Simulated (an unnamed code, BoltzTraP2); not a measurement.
# Band extrema and thermoelectric coefficients of NaCl

Aim: where do the bands of NaCl have their extrema, how heavy are electrons and holes, and what Seebeck coefficient follows?

Method: DFT PBEsol, scalar-relativistic, plane waves, PAW, in the unnamed code.

**1. Set-up**

It takes space group Pm-3m (No. 221, cubic). Conventional cell: a = 3.502 Å, b = 3.502 Å, c = 3.502 Å, α = 90.00°, β = 90.00°, γ = 90.00°. Nearest to Na lie 8 Cl at 3.03 Å. Nearest to Cl lie 8 Na at 3.03 Å. Farther neighbours and most contacts between anions are not listed.

Structure file:

```cif
data_structure
_symmetry_space_group_name_H-M 'P 1'
_symmetry_Int_Tables_number 1
_cell_length_a 3.5022
_cell_length_b 3.5022
_cell_length_c 3.5022
_cell_angle_alpha 90.000
_cell_angle_beta 90.000
_cell_angle_gamma 90.000
_cell_volume 42.96
loop_
_atom_site_label
_atom_site_type_symbol
_atom_site_fract_x
_atom_site_fract_y
_atom_site_fract_z
_atom_site_occupancy
Na1 Na 0.00000 0.00000 0.00000 1
Cl2 Cl 0.50000 0.50000 0.50000 1
```

**2. A first look on a coarse mesh**

A coarse mesh with broad smearing shows cheaply whether there is a gap and how far the cell is from rest. The later settings follow from it.

Input file input.yaml:

```yaml
crystal:
  lattice:
    - [3.50219, 0.0, 0.0]
    - [0.0, 3.50219, 0.0]
    - [0.0, 0.0, 3.50219]
  atoms:
    - { symbol: Na, position: [0.0, 0.0, 0.0] }
    - { symbol: Cl, position: [0.5, 0.5, 0.5] }
kpoints:
  mp_grid: { grid: [6, 6, 6] }
hamiltonian:
  xc: pbesol
scf:
  occupations: { method: gaussian, width: 0.1 }
output:
  forces: true
  stress: true
  eigenvalues: true
```

On the command line:

```
dft run input.yaml --threads 2 --pin off --max-ram 5120MiB --backend cpu --events-out ev --progress --plain --runs-dir out
```

Numbers of over 12 decimals in the logs are rounded to 6 here.

The log of the run:

```text
Engine: dft, aarch64-unknown-linux-gnu
Pseudopotentials: kind: paw
Pseudopotential: Na, paw, valence charge 9, recommended cutoff 420 eV (normal), Na.paw
Pseudopotential: Cl, paw, valence charge 7, recommended cutoff 420 eV (normal), Cl.paw
Functional definition: PBEsol
  exchange = pbesol_x
  correlation = pbesol_c
Crystal: 2 atoms, lattice volume = 42.956 Å³
Basis set: ecut = 420 eV, 847 PW (Γ), exchange–correlation on 48×48×48 points (8 copies of the dense FFT grid, shifted against one another)
Bands: 12, of which v1, the nominal top of the filled ones, is band 8 counted from 1 (7 counted from 0)
Symmetry: 48 space group operations
Space group: Pm-3m (ITA 221), of the structure as read, at distance tolerance 3.5e-5 Å
k-points: 20 of 216
Non-local potential: Na, projectors of the file, l = 0: 3, l = 1: 2, l = 2: 1
Non-local potential: Cl, projectors of the file, l = 0: 2, l = 1: 2, l = 2: 2
PAW form: soft (Blöchl's): semilocal exchange-correlation on the pseudo side does not see the compensation charge
PAW frozen core: Na, regenerated for the run's functional, and the local potential with it (the file was generated under x = pbe(κ = 0.804, μ = 0.219515), c = pbe(β = 0.066725))
PAW frozen core: Cl, regenerated for the run's functional, and the local potential with it (the file was generated under x = pbe(κ = 0.804, μ = 0.219515), c = pbe(β = 0.066725))
PAW one-centre angular grid: Na, 110 points (default); XC on 64 Gauss nodes
PAW one-centre angular grid: Cl, 110 points (default); XC on 64 Gauss nodes
Initial density: superposition of atomic densities (neutral atoms: chi_scale 0, normalization atom), corrected by the library's trained network
Initial wavefunctions: pseudopotential atomic-orbital guess
Functional: x = pbesol(κ = 0.804, μ = 0.123457), c = pbesol(β = 0.046)
SCF iter   1: F=—  HF=-2540.012291 eV  |F-HF|=—  |Δ(HF+E_count)|=         —  Δρ=3.16e-3  dr2=4.92e-3  ethr=1.77e-3  ⟨swp⟩=5.3  Hψ=1377  notcnv=0
preconditioner: auto → none  [insulator: Δε(μ)=3.755 eV  Ē_g=13.232 eV  σ=0.100 eV  W_gap=1.00  n_scr=6 (ndim 8)  ℏωp=16.0 eV  f_vac=0.013  D(μ)=0.00/eV (n_scr^D=0)  ε∞_Penn≈2.5]
SCF iter   2: F=—  HF=-2540.009179 eV  |F-HF|=—  |Δ(HF+E_count)|=   3.11e-3  Δρ=1.29e-3  dr2=8.72e-4  ethr=3.08e-5  ⟨swp⟩=2.2  Hψ=469  notcnv=0
SCF iter   3: F=—  HF=-2540.009070 eV  |F-HF|=—  |Δ(HF+E_count)|=   1.09e-4  Δρ=7.27e-4  dr2=3.06e-4  ethr=5.45e-6  ⟨swp⟩=2.0  Hψ=320  notcnv=0
SCF iter   4: F=—  HF=-2540.008958 eV  |F-HF|=—  |Δ(HF+E_count)|=   1.11e-4  Δρ=1.10e-4  dr2=2.56e-6  ethr=1.91e-6  ⟨swp⟩=2.0  Hψ=309  notcnv=0
SCF iter   5: F=—  HF=-2540.008923 eV  |F-HF|=—  |Δ(HF+E_count)|=   3.58e-5  Δρ=6.57e-5  dr2=3.06e-6  ethr=1.60e-8  ⟨swp⟩=2.0  Hψ=380  notcnv=0
SCF iter   6: F=—  HF=-2540.008922 eV  |F-HF|=—  |Δ(HF+E_count)|=   7.74e-7  Δρ=2.29e-5  dr2=3.61e-7  ethr=1.60e-8  ⟨swp⟩=2.0  Hψ=287  notcnv=0
SCF iter   7: F=-2540.008922 eV  HF=-2540.008922 eV  |F-HF|=8.65e-9  |Δ(HF+E_count)|=   9.78e-8  Δρ=4.43e-6  dr2=1.36e-8  ethr=6.25e-10  ⟨swp⟩=4.2  Hψ=760  notcnv=0
SCF 1 converged in 7 iterations: F = -2540.008922 eV  dr2 = 1.36e-8
  greatest PAW one-centre occupation: 0.999 electrons in one spin orbital (limit 2), on the Na atom at site 0 (counted from 0), in its partial waves of l = 0
SCF converged after 7 iterations
Free energy (F): -2540.008922 eV
Harris-Foulkes:  -2540.008922 eV  (|F-HF|=8.65e-9)
Internal energy: -2540.008922 eV  (E = F + TS)
E sigma→0 (E₀):  -2540.008922 eV
Fermi energy:    4.207483 eV
--- Per-component energies (eV) ---
  E_band       = -228.631493
  E_kinetic    = 282.134158
  E_local      = -1474.197904  (includes V_loc(G=0)·N_el)
  E_nonlocal   = 144.649836
  E_hartree    = 513.417011
  E_xc         = -144.855460
  E_vxc        = -171.667565  (∫ρ·V_xc dr)
  E_paw        = -895.281787  (= ΣΔE_a)
  E_vpaw       = -36.384661  (= ΣTr[D̂ρ^β])
  E_aug_tail   = 0.000071  (compensation charges beyond the density's cutoff)
  E_ewald      = -966.007972
  E_core_change = 0.133126  (= ΣΔE_core)
  E_smearing   = -0.000000  (= −TS)
  E_closure    = 0.000000  (closes the sum)
  Σ components = -2540.008922   (vs F -2540.008922, Δ=0.00e0)
--- Forces (eV/Å), atoms counted from 1 ---
  atom   1  Na    -0.00000000     0.00000000    -0.00000000
  atom   2  Cl     0.00000000    -0.00000000     0.00000000
  max |Σ_I F_I| component: 7.64e-31 eV/Å
--- Stress (GPa, compression-positive) ---
       -1.218944       0.000000       0.000000
        0.000000      -1.218944       0.000000
        0.000000       0.000000      -1.218944
  P = ⅓ Tr σ = -1.2189 GPa (-12.189 kbar)
--- Band table (eV; the first three rows and the last of 20) ---
  k-point 0: bands = [... 4 lower, -11.0820, 1.7864, 1.7864, 1.7864, 6.1256, 10.6329, 10.6329, 17.7831]
  k-point 1: bands = [... 4 lower, -10.9964, 0.9740, 1.8437, 1.8437, 6.8601, 10.9328, 11.1771, 15.9179]
  k-point 2: bands = [... 4 lower, -10.8155, -0.2181, 1.9632, 1.9632, 8.1301, 11.4082, 11.7720, 14.4552]
  k-point 19: bands = [... 4 lower, -10.1721, 0.4078, 0.4078, 0.4078, 9.2202, 9.2202, 9.2202, 13.9702]
```

Run time: 0.55 s. Hardware: 2 threads of Arm Neoverse V2, shared host; peak memory 0.25 GiB; 0.73 s of CPU time.

The column dr2 measures how far the density is from self-consistency, as an energy; F and HF (Harris–Foulkes) agree once it is small.

A gap read on the k-mesh alone can miss the band edges.

Numbers from this step:

```
free energy                         : -2540.0089 eV
pressure                            : -1.219 GPa
energy per atom                     : -1270.0045 eV
volume per atom                     : 21.48 Å³
VBM k                               : 0, -0.5, -0.5
CBM k                               : 0, 0, 0
gap on the ground-state mesh        : 3.839 eV
direct gap on the ground-state mesh : 4.339 eV
```

The cell starts stretched (-1.2 GPa), and the mesh shows a gap of 3.84 eV.

**3. Relaxing the structure**

Gaps and masses hang on the geometry, which is therefore relaxed at this level first.

input.yaml, the sections that differ from step 2:

```yaml
scf:
  occupations: { method: gaussian, width: 0.02 }
output:
  forces: true
  stress: true
  eigenvalues: true
  write_density: true
  write_potential: true
  elf: true
  volumetric_format: npy
relax:
  adjacent_minimum: "off"
  f_tol: 0.005
  max_steps: 80
  cell: { stress_tol: 0.05 }
# crystal, kpoints, hamiltonian: as in step 2
```

The log of the run:

```text
[...]
Crystal: 2 atoms, lattice volume = 42.956 Å³
Basis set: ecut = 420 eV, 847 PW (Γ), exchange–correlation on 48×48×48 points (8 copies of the dense FFT grid, shifted against one another)
Bands: 12, of which v1, the nominal top of the filled ones, is band 8 counted from 1 (7 counted from 0)
Symmetry: 48 space group operations
[...]
k-points: 20 of 216
[...]
SCF iter   1: F=—  HF=-2540.012275 eV  |F-HF|=—  |Δ(HF+E_count)|=         —  Δρ=3.16e-3  dr2=4.91e-3  ethr=1.77e-3  ⟨swp⟩=6.0  Hψ=1397  notcnv=0
[...]
SCF iter   7: F=-2540.008922 eV  HF=-2540.008922 eV  |F-HF|=1.13e-8  |Δ(HF+E_count)|=   1.10e-7  Δρ=5.06e-6  dr2=1.75e-8  ethr=6.25e-10  ⟨swp⟩=8.1  Hψ=1233  notcnv=0
SCF 1 converged in 7 iterations: F = -2540.008922 eV  dr2 = 1.75e-8
[...]
relax step   1: F+E_penalty+E_count = -2540.00892174 eV  Δ(F+E_penalty+E_count) = +0.000e0 eV  max|allowed force component| = 1.993e-30 eV/Å  Δτ_max = 0.0000 Å  P = -1.219 GPa  Ω = 42.956 Å³  (7 SCF iters, dr2 threshold 1.00e-7 eV, accepted)
Crystal: 2 atoms, lattice volume = 41.810 Å³
Basis set: ecut = 420 eV, 799 PW (Γ), exchange–correlation on 48×48×48 points (8 copies of the dense FFT grid, shifted against one another)
[...]
iter 1 solved again at ethr=5.16e-6 eV; its pass at ethr=3.10e-3 eV (dr2=8.25e-4 eV) is discarded
[...]
SCF iter   5: F=-2540.015361 eV  HF=-2540.015361 eV  |F-HF|=1.40e-8  |Δ(HF+E_count)|=   2.35e-9  Δρ=6.08e-6  dr2=1.20e-8  ethr=1.25e-9  ⟨swp⟩=8.5  Hψ=1574  notcnv=0
SCF 2 converged in 5 iterations: F = -2540.015361 eV  dr2 = 1.20e-8
relax step   2: F+E_penalty+E_count = -2540.01536093 eV  Δ(F+E_penalty+E_count) = -6.439e-3 eV  max|allowed force component| = 6.081e-31 eV/Å  Δτ_max = 0.0000 Å  P = -0.561 GPa  Ω = 41.810 Å³  energy of the carried Pulay correction = +1.249e-5 eV  (5 SCF iters, dr2 threshold 2.00e-7 eV, accepted)
Crystal: 2 atoms, lattice volume = 40.880 Å³
[...]
SCF iter   4: F=-2540.016875 eV  HF=-2540.016875 eV  |F-HF|=5.11e-8  |Δ(HF+E_count)|=   2.12e-6  Δρ=1.84e-5  dr2=1.92e-7  ethr=1.25e-9  ⟨swp⟩=6.8  Hψ=1572  notcnv=0
SCF 3 converged in 4 iterations: F = -2540.016875 eV  dr2 = 1.92e-7
relax step   3: F+E_penalty+E_count = -2540.01687479 eV  Δ(F+E_penalty+E_count) = -1.514e-3 eV  max|allowed force component| = 1.192e-31 eV/Å  Δτ_max = 0.0000 Å  P = +0.055 GPa  Ω = 40.880 Å³  energy of the carried Pulay correction = +2.287e-5 eV  (4 SCF iters, dr2 threshold 2.00e-7 eV, accepted)
[...]
relax step   4: F+E_penalty+E_count = -2540.01688760 eV  Δ(F+E_penalty+E_count) = -1.281e-5 eV  max|allowed force component| = 4.437e-31 eV/Å  Δτ_max = 0.0000 Å  P = -0.002 GPa  Ω = 40.962 Å³  energy of the carried Pulay correction = +2.195e-5 eV  (4 SCF iters, dr2 threshold 7.60e-9 eV, accepted)
[...]
SCF iter   1: F=—  HF=-2540.016911 eV  |F-HF|=—  |Δ(HF+E_count)|=         —  Δρ=1.21e-5  dr2=1.01e-8  ethr=5.91e-6  ⟨swp⟩=2.2  Hψ=1877  notcnv=0
eigensolver tolerance schedule: the retry pair's looser diagonalisation over-reported the residual by 93956.77 of it (diagonalisation noise at an unbounded share of the residual, at the tolerance the schedule requests for it); recorded, not acted on — ethr = c·dr2/N_el stays at c = 1.0e-1
[...]
SCF iter   2: F=—  HF=-2540.016860 eV  |F-HF|=—  |Δ(HF+E_count)|=   5.05e-5  Δρ=8.97e-6  dr2=1.13e-8  ethr=6.29e-11  ⟨swp⟩=3.0  Hψ=531  notcnv=0
[...]
SCF iter   6: F=-2540.016860 eV  HF=-2540.016860 eV  |F-HF|=1.36e-12  |Δ(HF+E_count)|=  1.73e-11  Δρ=7.49e-8  dr2=2.19e-12  ethr=1.00e-12  ⟨swp⟩=5.0  Hψ=863  notcnv=0
SCF 5 converged in 6 iterations: F = -2540.016860 eV  dr2 = 2.19e-12
relax step   5: F+E_penalty+E_count = -2540.01686021 eV  Δ(F+E_penalty+E_count) = +2.739e-5 eV  max|allowed force component| = 9.861e-31 eV/Å  Δτ_max = 0.0000 Å  P = -0.000 GPa  Ω = 40.962 Å³  stress off target by 3.18e-4 GPa  SCF on the basis re-selected at this cell (its energy is not comparable with the rows above)  (6 SCF iters)
basis re-selected at this cell: Δ(F+E_penalty+E_count) = +2.739e-5 eV, ΔP = +0.001 GPa vs the last step (what re-selecting the basis moved, of the pressure what is left beyond the Pulay correction that the steps carried, after the strain that the cell walked since its last selection, with what the two solves' SCF thresholds leave and, on support functions, any second-order correction that the steps lacked; it is no m [...]
SCF converged after 6 iterations
Free energy (F): -2540.016860 eV
[...]
Internal energy: -2540.016860 eV  (E = F + TS)
E sigma→0 (E₀):  -2540.016860 eV
Fermi energy:    4.715533 eV
[...]
--- Stress (GPa, compression-positive) ---
       -0.000318       0.000000       0.000000
        0.000000      -0.000318       0.000000
        0.000000       0.000000      -0.000318
  P = ⅓ Tr σ = -0.0003 GPa (-0.003 kbar)
--- Band table (eV; the first three rows and the last of 20) ---
  k-point 0: bands = [... 4 lower, -10.8223, 2.1776, 2.1776, 2.1776, 6.7126, 11.0042, 11.0042, 18.3574]
  k-point 1: bands = [... 4 lower, -10.7255, 1.3056, 2.2387, 2.2387, 7.4674, 11.3121, 11.6382, 16.5365]
  k-point 2: bands = [... 4 lower, -10.5196, 0.0296, 2.3665, 2.3665, 8.7378, 12.0722, 12.1702, 15.0105]
  k-point 19: bands = [... 4 lower, -9.7943, 0.6883, 0.6883, 0.6883, 9.6419, 9.6419, 9.6419, 14.7723]
--- Relaxed structure (4 steps of the walk, 4 accepted, 1 SCFs on fresh bases) ---
  F+E_penalty+E_count = -2540.01686021 eV   max|allowed force component| = 9.861e-31 eV/Å   (the final SCF, on the basis selected at the relaxed cell)
  cell:  # Å, volume = 40.9620 Å³
    - [3.447150, 0, 0]
    - [0, 3.447150, 0]
    - [0.0, 0, 3.447150]
  atoms:
    - { symbol: Na, position: [0, 0, 0] }
    - { symbol: Cl, position: [0.5, 0.5, 0.5] }
```

The job ended after 1.8 s (2 threads; peak memory 0.28 GiB).

Relaxation path:

```tsv
step	energy less that of the first step (eV)	largest force component (eV/Å)	pressure (GPa)	volume (Å³)
1	0.0000	0.0000	-1.22	42.96
2	-0.0064	0.0000	-0.56	41.81
3	-0.0080	0.0000	0.06	40.88
4	-0.0080	0.0000	0.00	40.96
5*	-0.0079	0.0000	0.00	40.96
```

Relaxation steps marked * repeat the geometry before them on a plane-wave basis chosen anew for their cell, so energy and pressure can jump there.

The run keeps the 48 symmetry operations that it works with, so distortions that break them were not tested.

```tsv
conventional cell, symmetrised	before	after	change
a (Å)	3.502	3.447	-1.6 %
b (Å)	3.502	3.447	-1.6 %
c (Å)	3.502	3.447	-1.6 %
volume (Å³/atom)	21.48	20.48	-4.6 %
```

The relaxed structure:

```cif
data_structure
_symmetry_space_group_name_H-M 'P 1'
_symmetry_Int_Tables_number 1
_cell_length_a 3.4472
_cell_length_b 3.4472
_cell_length_c 3.4472
_cell_angle_alpha 90.000
_cell_angle_beta 90.000
_cell_angle_gamma 90.000
_cell_volume 40.96
loop_
_atom_site_label
_atom_site_type_symbol
_atom_site_fract_x
_atom_site_fract_y
_atom_site_fract_z
_atom_site_occupancy
Na1 Na 0.00000 0.00000 0.00000 1
Cl2 Cl 0.50000 0.50000 0.50000 1
```

This step gave:

```yaml
free_energy: -2540.0169 eV
pressure: -3.18e-4 GPa
energy_per_atom: -1270.0084 eV
volume_per_atom: 20.48 Å³
gap_on_the_ground_state_mesh: 3.994 eV
direct_gap_on_the_ground_state_mesh: 4.535 eV
```

Electrostatic potential energy in the ac plane at fractional y = 0.000, with atoms of Na within 0.2 Å of it. With pseudopotentials it is smooth inside the atoms' cores, unlike the true potential.

Ten even steps from '_' (-55 eV) to '@' (9 eV), each cell a mean:
```
____==##@@@@@@@@@@@@%%##--__
::==**%%@@@@@@@@@@@@@@%%**--
**##%%@@@@@@@@@@@@@@@@%%%%##
%%%%@@@@@@@@@@@@@@@@@@@@@@%%
@@@@@@@@@@@@@@@@@@@@@@@@@@@@
@@@@@@@@@@@@@@@@@@@@@@@@@@@@
@@@@@@@@@@@@@@@@@@@@@@@@@@@@
@@@@@@@@@@@@@@@@@@@@@@@@@@@@
@@@@@@@@@@@@@@@@@@@@@@@@@@@@
%%@@@@@@@@@@@@@@@@@@@@@@@@@@
##%%%%@@@@@@@@@@@@@@@@@@%%##
--==##%%@@@@@@@@@@@@@@%%**==
__..==%%@@@@@@@@@@@@%%##==__
____--##%%@@@@@@@@@@%%**::__
```
Columns run along a (3.4 Å; values clipped at the 3rd and 97th percentile), rows up along c (3.4 Å). Atoms in or near the plane, at fractional coordinates: Na at (0.00, 0.00).

Valence density in the ac plane at fractional y = 0.000, with atoms of Na within 0.2 Å of it. It is the smooth field of the valence electrons, not physical close to the nuclei.

Values in e/Å³, 14 rows by 14 columns, each cell a mean:
```
15 10  3  0  0  0  0  0  0  0  0  1  4 12
 6  4  1  0  0  0  0  0  0  0  0  0  2  4
 1  1  0  0  0  0  0  0  0  0  0  0  0  1
 0  0  0  0  0  0  0  0  0  0  0  0  0  0
 0  0  0  0  0  0  0  0  0  0  0  0  0  0
 0  0  0  0  0  0  0  0  0  0  0  0  0  0
 0  0  0  0  0  0  0  0  0  0  0  0  0  0
 0  0  0  0  0  0  0  0  0  0  0  0  0  0
 0  0  0  0  0  0  0  0  0  0  0  0  0  0
 0  0  0  0  0  0  0  0  0  0  0  0  0  0
 1  0  0  0  0  0  0  0  0  0  0  0  0  0
 5  3  1  0  0  0  0  0  0  0  0  0  1  3
13  9  3  0  0  0  0  0  0  0  0  1  4 10
19 13  5  1  0  0  0  0  0  0  0  1  6 15
```
Columns run along a (3.4 Å), rows up along c (3.4 Å). Atoms in or near the plane, at fractional coordinates: Na at (0.00, 0.00).

ELF in the ac plane at fractional y = 0.000, with atoms of Na within 0.2 Å of it. It is the smooth field of the valence electrons, not physical close to the nuclei.

Ten even steps from '_' (0.01) to '@' (0.60), each cell a mean:
```
++%%@@**____________..##@@##
@@@@%%--______________==@@@@
%%##--________________..==##
::..______________________..
____________________________
____________________________
____________________________
____________________________
____________________________
..__________________________
##++::__________________--**
@@@@##::______________--%%@@
**%%@@++____________..##@@%%
--**@@##..__________::%%@@++
```
Columns run along a (3.4 Å), rows up along c (3.4 Å). Atoms in or near the plane, at fractional coordinates: Na at (0.00, 0.00).

**4. Tighter thresholds**

The runs that follow take small differences, which need a base closer to rest than an ordinary relaxation gives.

Input file input.yaml:

```yaml
crystal:
  lattice:
    - [3.4471502297, 0.0, 0.0]
    - [0.0, 3.4471502297, 0.0]
    - [0.0, 0.0, 3.4471502297]
  atoms:
    - { symbol: Na, position: [0.0, 0.0, 0.0] }
    - { symbol: Cl, position: [0.5, 0.5, 0.5] }
kpoints:
  mp_grid: { grid: [6, 6, 6] }
hamiltonian:
  xc: pbesol
scf:
  occupations: { method: fixed }
output:
  forces: true
  stress: true
  eigenvalues: true
relax:
  adjacent_minimum: "off"
  f_tol: 0.001
  max_steps: 60
  cell: { stress_tol: 0.01 }
```

The log of the run:

```text
[...]
Crystal: 2 atoms, lattice volume = 40.962 Å³
Basis set: ecut = 420 eV, 799 PW (Γ), exchange–correlation on 48×48×48 points (8 copies of the dense FFT grid, shifted against one another)
Bands: 12, of which v1, the nominal top of the filled ones, is band 8 counted from 1 (7 counted from 0)
Symmetry: 48 space group operations
[...]
k-points: 20 of 216
[...]
k-point 19: bands = [... 4 lower, -9.7943, 0.6883, 0.6883, 0.6883, 9.6419, 9.6419, 9.6419, 14.7723]
--- Relaxed structure (1 steps of the walk, 1 accepted, 1 SCFs on fresh bases) ---
[...]
cell:  # Å, volume = 40.9620 Å³
    - [3.4471502297, 0.0, 0.0]
    - [0.0, 3.4471502297, 0.0]
    - [0.0, 0.0, 3.4471502297]
  atoms:
    - { symbol: Na, position: [0.0, 0.0, 0.0] }
    - { symbol: Cl, position: [0.500000, 0.500000, 0.500000] }
[key lines of the parts left out:]
SCF converged after 7 iterations
Free energy (F): -2540.016860 eV
Fermi energy:    2.718308 eV
P = ⅓ Tr σ = -0.0003 GPa (-0.003 kbar)
```

Run time: 0.79 s. Hardware: 2 threads; peak memory 0.27 GiB; 1.4 s of CPU time.

Little changed from the start: no atom moved by 0.005 Å and no cell edge by 0.1 %.

This step gave:

| Quantity | Value |
| --- | --- |
| pressure | -3.16e-4 GPa |

(Part 1 of 2 ends here.)

[Launcher and loader lines and one remark on files are left out of these logs.]

[Logs are printed without paths, hosts, clocks, repeated set-up lines and the standing remarks that a program may print on its own settings, such as how far it seeks lower states.]

[Hosts, paths, dates, database ids (printed as entryN), source tags and the programs' standing remarks are cut or masked in the printed files.]
